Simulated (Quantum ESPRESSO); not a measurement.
# O K ELNES/XANES of RbHO (Cmc2_1) from DFT, part 3 of 3

Aim: the near-edge shape at the O K edge of RbHO (Cmc2_1), and what the core hole does to it.

Quantum ESPRESSO 7.5; X-ray absorption near-edge structure, plane-wave PAW LDA, one-electron final states by a Lanczos continued fraction.

So far. Step 2 (Ground state of the crystal): The mesh shows a gap of 3.41 eV, so the hole is first treated in a charged cell, without the excited electron. Step 3 (Spectrum without a core hole, O atom 3): Main maxima below 24 eV (height): 2.7 eV (1.07), 6.1 eV (1.78), 8.2 eV (1.64), 13.0 eV (0.83), 15.9 eV (0.89) and 21.4 eV (0.86). A K edge sees empty p states on the absorber.

## 8. Spectrum with FCH, O atom 3

The Lanczos recursion gives the spectrum without computing empty bands; each polarisation needs a run of its own on the full k mesh. xe0 is set between filled and empty states, and states below it are cut. The file of filecore holds the core orbital, taken from the hole-free data set.

xspectra.in

```
&input_xspectra
   calculation='xanes_dipole', edge='K'
   prefix='x', outdir='tmp', xiabs=2, xe0=5.4521
   xonly_plot=.false., x_save_file='xanes.sav'
   xniter=3000, xcheck_conv=20, xerror=0.005
   xcoordcrys=.false., xepsilon(1)=1, xepsilon(2)=0, xepsilon(3)=0
/
&plot
   xnepoint=413, xemin=-10, xemax=45, terminator=.true., cut_occ_states=.true.
   xgamma=0.4
/
&pseudos
   filecore='../O.wfc'
/
&cut_occ
   cut_desmooth=0.1, cut_stepl=0.05, cut_stepu=0.05, cut_ierror=1e-5
/
4 4 4 0 0 0
```

xspectra_1.in, as its differences from xspectra.in of step 8:

```diff
@@ -5,3 +5,3 @@
    xniter=3000, xcheck_conv=20, xerror=0.005
-   xcoordcrys=.false., xepsilon(1)=1, xepsilon(2)=0, xepsilon(3)=0
+   xcoordcrys=.false., xepsilon(1)=0, xepsilon(2)=1, xepsilon(3)=0
 /
```

xspectra_2.in, as its differences from xspectra_1.in of step 8:

```diff
@@ -5,3 +5,3 @@
    xniter=3000, xcheck_conv=20, xerror=0.005
-   xcoordcrys=.false., xepsilon(1)=0, xepsilon(2)=1, xepsilon(3)=0
+   xcoordcrys=.false., xepsilon(1)=0, xepsilon(2)=0, xepsilon(3)=1
 /
```

Run with:

```
$ OMP_NUM_THREADS=1 mpirun --oversubscribe --bind-to none -np 4 xspectra.x -nk 4 -in xspectra.in > xspectra.out
```

Output:

```text
     [... banner and references ...]
Reading input_file

     calculation: xanes_dipole

     xepsilon  [cartesian coordinates]:   1.000000   0.000000   0.000000

     xonly_plot: FALSE
        => complete calculation: Lanczos + spectrum plot

     filecore (core-wavefunction file): ../O.wfc

     main plot parameters:
        cut_occ_states: TRUE
        gamma_mode:  constant
        -> using xgamma [eV]:  0.40
        xemin [eV]: -10.00
        xemax [eV]:  45.00
        xnepoint:  413
        xe0 [eV]:   5.452100 (energy zero read in input file)

     WARNING: variable ef_r is obsolete

                      Reading SCF save directory: x.save

     tmp/x.save/

     Exchange-correlation= PZ
                           (   1   1   0   0   0   0   0)

     G-vector sticks info

                           Getting the Fermi energy

     From SCF save directory:
        ehomo [eV]:    4.0292 (highest occupied level)
        elumo [eV]:    6.8749 (lowest occupied level)
        ef    [eV]:    4.0292

     -> ef (in eV) will be written in x_save_file

                           Energy zero of the spectrum

     -> ef will NOT be used as energy zero of the spectrum
       (because xe0 read in input file)

     G-vector sticks info

     bravais-lattice index     =            0
     lattice parameter (alat)  =      10.9106  a.u.
     unit-cell volume          =    1259.8902 (a.u.)^3
     number of atoms/cell      =           12
     number of atomic types    =            4
     number of electrons       =        64.00
     number of Kohn-Sham states=           36
     kinetic-energy cutoff     =      50.0000  Ry
     charge density cutoff     =     360.0000  Ry
     Exchange-correlation= PZ
                           (   1   1   0   0   0   0   0)

     celldm(1)=  10.910575  celldm(2)=   0.000000  celldm(3)=   0.000000
     celldm(4)=   0.000000  celldm(5)=   0.000000  celldm(6)=   0.000000

     crystal axes: (cart. coord. in units of alat)
               a(1) = (   0.356604  -0.934256   0.000000 )
               a(2) = (   0.713207   0.000000   0.727911 )
               a(3) = (  -0.713207   0.000000   0.727911 )

     reciprocal axes: (cart. coord. in units 2 pi/alat)
               b(1) = (  0.000000 -1.070371  0.000000 )
               b(2) = (  0.701059  0.267593  0.686897 )
               b(3) = ( -0.701059 -0.267593  0.686897 )

     PseudoPot. #1 for Rb:     Pseudo is Projector augmented-wave + core cor, Zval =  9.0

     ../pp/O.lda-n-kjpaw-1sch.UPF
     Pseudo is Projector augmented-wave + core cor, Zval =  7.0
     Shape of augmentation charge: PSQ
     Using radial grid of 1095 points,  4 beta functions with:
                l(1) =   0
                l(2) =   0
                l(3) =   1
                l(4) =   1
     Q(r) pseudized with 0 coefficients

     ../pp/O.lda-n-kjpaw.UPF
     Pseudo is Projector augmented-wave + core cor, Zval =  6.0
     Shape of augmentation charge: PSQ
     Using radial grid of 1095 points,  4 beta functions with:
                l(1) =   0
                l(2) =   0
                l(3) =   1
                l(4) =   1
     Q(r) pseudized with 0 coefficients

     ../pp/H.lda-n-kjpaw.UPF
     Pseudo is Projector augmented-wave, Zval =  1.0
     Shape of augmentation charge: PSQ
     Using radial grid of  929 points,  2 beta functions with:
                l(1) =   0
                l(2) =   0
     Q(r) pseudized with 0 coefficients

     atomic species   valence    mass     pseudopotential
     Rb                9.00     1.00000     Rb( 1.00)
     O0                7.00     1.00000     O ( 1.00)
     O                 6.00     1.00000     O ( 1.00)
     H                 1.00     1.00000     H ( 1.00)

     No symmetry found

   Cartesian axes

     site n.     atom                  positions (alat units)
         1        Rb     tau(   1) = (   0.7132072  -0.6760087   0.5539839  )
         2        Rb     tau(   2) = (  -0.0000000  -0.6760087   0.5539839  )
         3        Rb     tau(   3) = (  -0.3566036  -0.2582471   0.9179395  )
[...]
k(    4) = (  -0.5257939  -0.2006945   0.5151728), wk =   0.0312500
        k(    5) = (   0.1752646   0.0668982   0.1717243), wk =   0.0312500
[...]
k(   62) = (   0.3505293  -0.6689817   0.6868971), wk =   0.0312500
        k(   63) = (   0.1752646  -0.7358798   0.8586214), wk =   0.0312500
        k(   64) = (  -0.0000000  -0.8027780   1.0303456), wk =   0.0312500

     Dense  grid:   145293 G-vectors     FFT dimensions: (  72,  72,  72)

     Smooth grid:    60159 G-vectors     FFT dimensions: (  50,  54,  54)

     The potential is recalculated from file :
     tmp/x.save/charge-density

     Starting wfcs are   52 atomic wfcs
     Checking if some PAW data can be deallocated...

               Reading core wavefunction file for the absorbing atom

     ../O.wfc successfully read

                              Attributing the PAW radii
                     for the absorbing atom [units: Bohr radius]

        PAW proj 1: r_paw(l= 0)= 1.95  (1.5*r_cut)
        PAW proj 2: r_paw(l= 0)= 1.95  (1.5*r_cut)
        PAW proj 3: r_paw(l= 1)= 2.03  (1.5*r_cut)
        PAW proj 4: r_paw(l= 1)= 2.03  (1.5*r_cut)

        NB: The calculation will not necessary use all these r_paw values.
            - For a edge in the electric-dipole approximation,
              only the r_paw(l=1) values are used.
            - For a K edge in the electric-quadrupole approximation,
              only the r_paw(l=2) values are used.

            - For a L2 or L3 edge in the electric-quadrupole approximation,

              all projectors (s, p and d) are used.

     init_gipaw_1: projectors nearly linearly dependent:
     ntyp =  4, l/n1/n2 =  0 2 1  0.99769426

                          Starting XANES calculation
                     in the electric dipole approximation

     Method of calculation based on the Lanczos recursion algorithm
        - STEP 1: Construction of a kpoint-dependent Lanczos basis,
          in which the Hamiltonian is tridiagonal (each 'iter'
          corresponds to the calculation of one more Lanczos vector)
        - STEP 2: Calculation of the cross-section as a continued fraction
          averaged over the k-points.

     ... Begin STEP 1 ...

        Radial transition matrix element(s) used in the calculation of the
        initial vector of the Lanczos basis (|tilde{phi}_abs> normalized)
        | For PAW proj. (l=1) #1: radial matrix element =   0.161351071
        | For PAW proj. (l=1) #2: radial matrix element =   0.207521030

NB: the    16 k-point are not all listed below because npool=  4
        |-------------------------------------------------------------
        ! k-point #     1:  ( 0.0000,  0.0000,  0.0000),  0.0312,   1
        |-------------------------------------------------------------
 okvan= T
        |   Norm of the initial Lanczos vector: 0.11107929E+00
        |   Estimated error at iter     20:   1.00469088
        |   Estimated error at iter     40:   0.46318370
        |   Estimated error at iter     60:   0.07264421
        |   Estimated error at iter     80:   0.09586878
        |   Estimated error at iter    100:   0.07004771
[...]
!   => CONVERGED at iter    300 with error=  0.00341774
        |-------------------------------------------------------------
        ! k-point #     2:  (-0.1753, -0.0669,  0.1717),  0.0312,   1
        |-------------------------------------------------------------
 okvan= T
        |   Norm of the initial Lanczos vector: 0.11107731E+00
[...]
!   => CONVERGED at iter    340 with error=  0.00387537
        |-------------------------------------------------------------
     [... 13 further k-points ...]
        ! k-point #    16:  (-0.0000, -0.0000,  1.0303),  0.0312,   1
        |-------------------------------------------------------------
 okvan= T
        |   Norm of the initial Lanczos vector: 0.11106937E+00
[...]
|   Estimated error at iter    360:   0.00670843
        |   Estimated error at iter    380:   0.00828253
        |   Estimated error at iter    400:   0.00676254
        !   => CONVERGED at iter    420 with error=  0.00313645

     Results of STEP 1 successfully written in x_save_file
     x_save_file name:
     ->  xanes.sav
     x_save_file version:  2

     ... End STEP 1 ...

     ... Begin STEP 2 ...

     The spectrum is calculated using the following parameters:
        xe0 [eV]:    5.4521
        the occupied states are elimintate from the spectrum
        xemin [eV]: -10.00
        xemax [eV]:  45.00
        xnepoint:  413
        constant broadening parameter [eV]:    0.400
        Core level energy [eV]:  -543.1
         (from electron binding energy of neutral atoms in X-ray data booklet)

     Cross-section successfully written in xanes.dat

     ... End STEP 2 ...

                                END JOB XSpectra
```

It took 2.2 min on 4 MPI ranks of Arm Neoverse V2, shared host; peak memory 0.2 GiB.

The O K spectrum, O atom 3, full core hole (charged cell) (energy from the lowest empty level; intensity scaled to a mean of 1 over the first 20 eV; the points at xe0, where the cut of filled states can leave a spike, are interpolated; polarised curves are means over the symmetry-equivalent atoms):

```
E (eV)  isotropic  ε ∥ x  ε ∥ y  ε ∥ z
 -2.00       0.05   0.04   0.06   0.06
 -1.25       0.07   0.05   0.09   0.08
 -0.50       0.11   0.07   0.13   0.12
  0.25       0.20   0.12   0.24   0.23
  1.00       0.44   0.26   0.55   0.52
  1.75       1.01   0.55   1.32   1.16
  2.50       2.05   1.42   2.79   1.95
  3.25       1.87   1.43   2.16   2.01
  4.00       1.73   1.47   1.52   2.19
  4.75       1.67   1.59   1.49   1.93
  5.50       1.97   1.49   2.14   2.27
  6.25       1.62   0.95   1.84   2.07
  7.00       1.29   0.69   1.43   1.76
  7.75       1.19   0.81   1.39   1.39
  8.50       1.07   0.81   1.34   1.05
  9.25       0.88   0.60   1.30   0.74
 10.00       0.63   0.45   0.85   0.58
 10.75       0.63   0.64   0.77   0.49
 11.50       0.62   0.64   0.70   0.53
 12.25       0.66   0.62   0.76   0.60
 13.00       0.70   0.59   0.84   0.67
 13.75       0.65   0.58   0.70   0.68
 14.50       0.65   0.77   0.46   0.70
 15.25       0.82   1.15   0.51   0.79
 16.00       0.84   1.27   0.65   0.61
 16.75       0.73   0.96   0.63   0.58
 17.50       0.67   0.81   0.64   0.56
 18.25       0.65   0.78   0.63   0.56
 19.00       0.80   0.91   0.82   0.68
 19.75       0.78   0.74   0.88   0.72
 20.50       0.87   0.69   1.00   0.91
 21.25       0.94   0.72   0.92   1.18
 22.00       0.91   0.73   0.95   1.04
 22.75       0.93   0.78   0.90   1.11
 23.50       0.83   0.65   0.81   1.03
 24.25       0.84   0.70   0.81   1.01
 25.00       0.75   0.63   0.74   0.89
 25.75       0.77   0.66   0.84   0.82
 26.50       0.85   0.77   0.95   0.83
 27.25       0.83   0.79   0.89   0.80
 28.00       0.77   0.73   0.81   0.76
 28.75       0.72   0.71   0.74   0.71
 29.50       0.72   0.74   0.78   0.63
 30.25       0.67   0.64   0.75   0.62
 31.00       0.62   0.58   0.73   0.55
 31.75       0.60   0.59   0.62   0.59
```

Main maxima below 24 eV (height): 2.7 eV (2.13), 5.4 eV (1.97), 12.7 eV (0.71), 15.8 eV (0.86) and 21.4 eV (0.95). 

The hole costs E(hole) − E(ground) = 527.79 eV, and the lowest empty level of the hole cell lies at 6.87 eV, which puts the zero at 534.67 eV. One term is added: -8.83 eV, since the hole is spin-paired here and a spin-polarised one costs that much less in the free atom (computed apart). The photon energy is then 525.84 eV. The functional and the charged cell's background leave an error in such absolute values: in the free atom LDA prices this hole 4.1 eV below PBE (computed apart), and PBE is itself good to a few eV.

## 9. Another broadening

The final state's lifetime shortens with energy, so measured features broaden above the edge; the saved Lanczos coefficients are redrawn with a width that grows.

xspectra_plot.in

```
&input_xspectra
   calculation='xanes_dipole', edge='K'
   prefix='x', outdir='tmp', xiabs=2, xe0=5.4521
   xonly_plot=.true., x_save_file='xanes.sav'
   xniter=3000, xcheck_conv=20, xerror=0.005
   xcoordcrys=.false., xepsilon(1)=1, xepsilon(2)=0, xepsilon(3)=0
/
&plot
   xnepoint=413, xemin=-10, xemax=45, terminator=.true., cut_occ_states=.true.
   gamma_mode='variable', gamma_energy(1)=4, gamma_energy(2)=25, gamma_value(1)=0.3, gamma_value(2)=2.5
/
&pseudos
   filecore='../O.wfc'
/
&cut_occ
   cut_desmooth=0.1, cut_stepl=0.05, cut_stepu=0.05, cut_ierror=1e-5
/
4 4 4 0 0 0
```

Run with:

```
$ OMP_NUM_THREADS=1 xspectra.x -in xspectra_plot.in > xspectra_plot.out
```

Output:

```text
     [... banner and references ...]
Reading input_file
     -------------------------------------------------------------------------

     calculation: xanes_dipole

     xonly_plot: TRUE
        => only the spectrum plot

     main plot parameters:
        cut_occ_states: TRUE
        gamma_mode:  variable
        -> first, constant up to point ( 4.00, 0.30) [eV]
        -> then, linear up to point (25.00, 2.50) [eV]
        -> finally, constant up to xemax
        xemin [eV]: -10.00
        xemax [eV]:  45.00
        xnepoint:  413
[...]
xemin [eV]: -10.00
        xemax [eV]:  45.00
        xnepoint:  413
        energy-dependent broadening parameter:
         -> first, constant up to point ( 4.00, 0.30) [eV]
         -> then, linear up to point (25.00, 2.50) [eV]
         -> finally, constant up to xemax
        Core level energy [eV]:  -543.1
         (from electron binding energy of neutral atoms in X-ray data booklet)

     Cross-section successfully written in xanes.dat

     -------------------------------------------------------------------------
                                END JOB XSpectra
     -------------------------------------------------------------------------
[key lines of the parts left out:]
Fermi level [eV]:   4.0292
```

Run time: 3.4 s. Hardware: 1 MPI rank; peak memory 0.05 GiB.

With a Lorentzian half width 0.3 eV up to 4 eV, rising linearly to 2.5 eV at 25 eV (counted from xe0, 1.4 eV below the zero used here), the maxima are 2.6 eV (2.34), 5.4 eV (1.82) and 21.7 eV (0.80).

## 10. With and without the hole

Both curves are counted from their own zero, so only the shift of weight within the empty states shows.

```
E (eV)  no hole   FCH
  -2.0     0.04  0.05
  -1.0     0.06  0.08
   0.0     0.10  0.15
   1.0     0.24  0.44
   2.0     0.66  1.32
   3.0     1.04  1.98
   4.0     1.38  1.73
   5.0     1.59  1.83
   6.0     1.77  1.77
   7.0     1.59  1.29
   8.0     1.62  1.15
   9.0     1.41  0.96
  10.0     1.17  0.63
  11.0     0.97  0.64
  12.0     0.75  0.63
  13.0     0.83  0.70
  14.0     0.68  0.62
  15.0     0.85  0.79
  16.0     0.88  0.84
  17.0     0.78  0.71
  18.0     0.69  0.64
  19.0     0.72  0.80
  20.0     0.66  0.80
  21.0     0.83  0.91
  22.0     0.83  0.91
  23.0     0.82  0.88
  24.0     0.80  0.86
  25.0     0.80  0.75
  26.0     0.77  0.81
  27.0     0.84  0.83
  28.0     0.88  0.77
  29.0     0.79  0.72
  30.0     0.85  0.68
  31.0     0.72  0.62
  32.0     0.70  0.63
```

With each curve scaled to its own mean, the area from −2 to 6 eV with the hole is 8.6 against 6.0, and the centre of weight from −1 to 20 eV moves by -0.8 eV: the hole pulls the absorber's empty states down.

## 11. Results

```yaml
absorber_and_edge: O K, atom 3 of the ground-state input (counted from 1)
surroundings: 1 H at 0.98 Å, 3 Rb at 2.85 to 2.90 Å, 2 Rb at 3.04 Å and 2 Rb at 3.28 Å (8-fold, site symmetry m)
highest_intensity_below_16_ev: 2.7 eV above the zero, height 2.13
photon_energy_of_the_zero_with_the_added_terms: 525.8 eV (raw 534.7 eV; LDA puts this hole about 4 eV below PBE, itself good to a few eV)
```

**Reading.** The O K edge of atom 3, with 1 H at 0.98 Å, 3 Rb at 2.85 to 2.90 Å, 2 Rb at 3.04 Å and 2 Rb at 3.28 Å (8-fold, site symmetry m), has its highest intensity of the first 16 eV at 2.7 eV above the zero, near 529 eV in photon energy (LDA puts this hole about 4 eV below PBE, itself good to a few eV), 2.1 times the mean level of the first 20 eV (Lorentzian half width 0.4 eV). With each curve scaled to its own mean, the area from −2 to 6 eV with the hole is 8.6 against 6.0, and the centre of weight from −1 to 20 eV moves by -0.8 eV: the hole pulls the absorber's empty states down. At the O K edge of atom 3 polarisation matters most near 2.6 eV, where the curves differ by 1.4 on this scale. The holes are only 5.8 Å apart, so the shape is probably not converged with cell size; no larger cell was run here. Lifetime broadening is put in by hand, and intensities beyond about 20 eV depend on it and on the partial waves. The structure is a computed Materials Project entry and may be a hypothetical form.

[Banner, clock and machine lines of the logs are left out without a mark of their own.]

[Logs are printed without paths, hosts, clocks, repeated set-up lines and the standing remarks that a program may print on its own settings, such as how far it seeks lower states.]

[Hosts, paths, dates, database ids (printed as entryN), source tags and the programs' standing remarks are cut or masked in the printed files.]

[Lists of maxima count a maximum above −3 eV only where it reaches 4 % of the highest in the window and stands out from its surroundings by 2 % of it (1.5 % where it reaches 55 %); shoulders and weaker maxima are passed over, and of the rest the first, up to two pre-edge ones and the few strongest are named.]
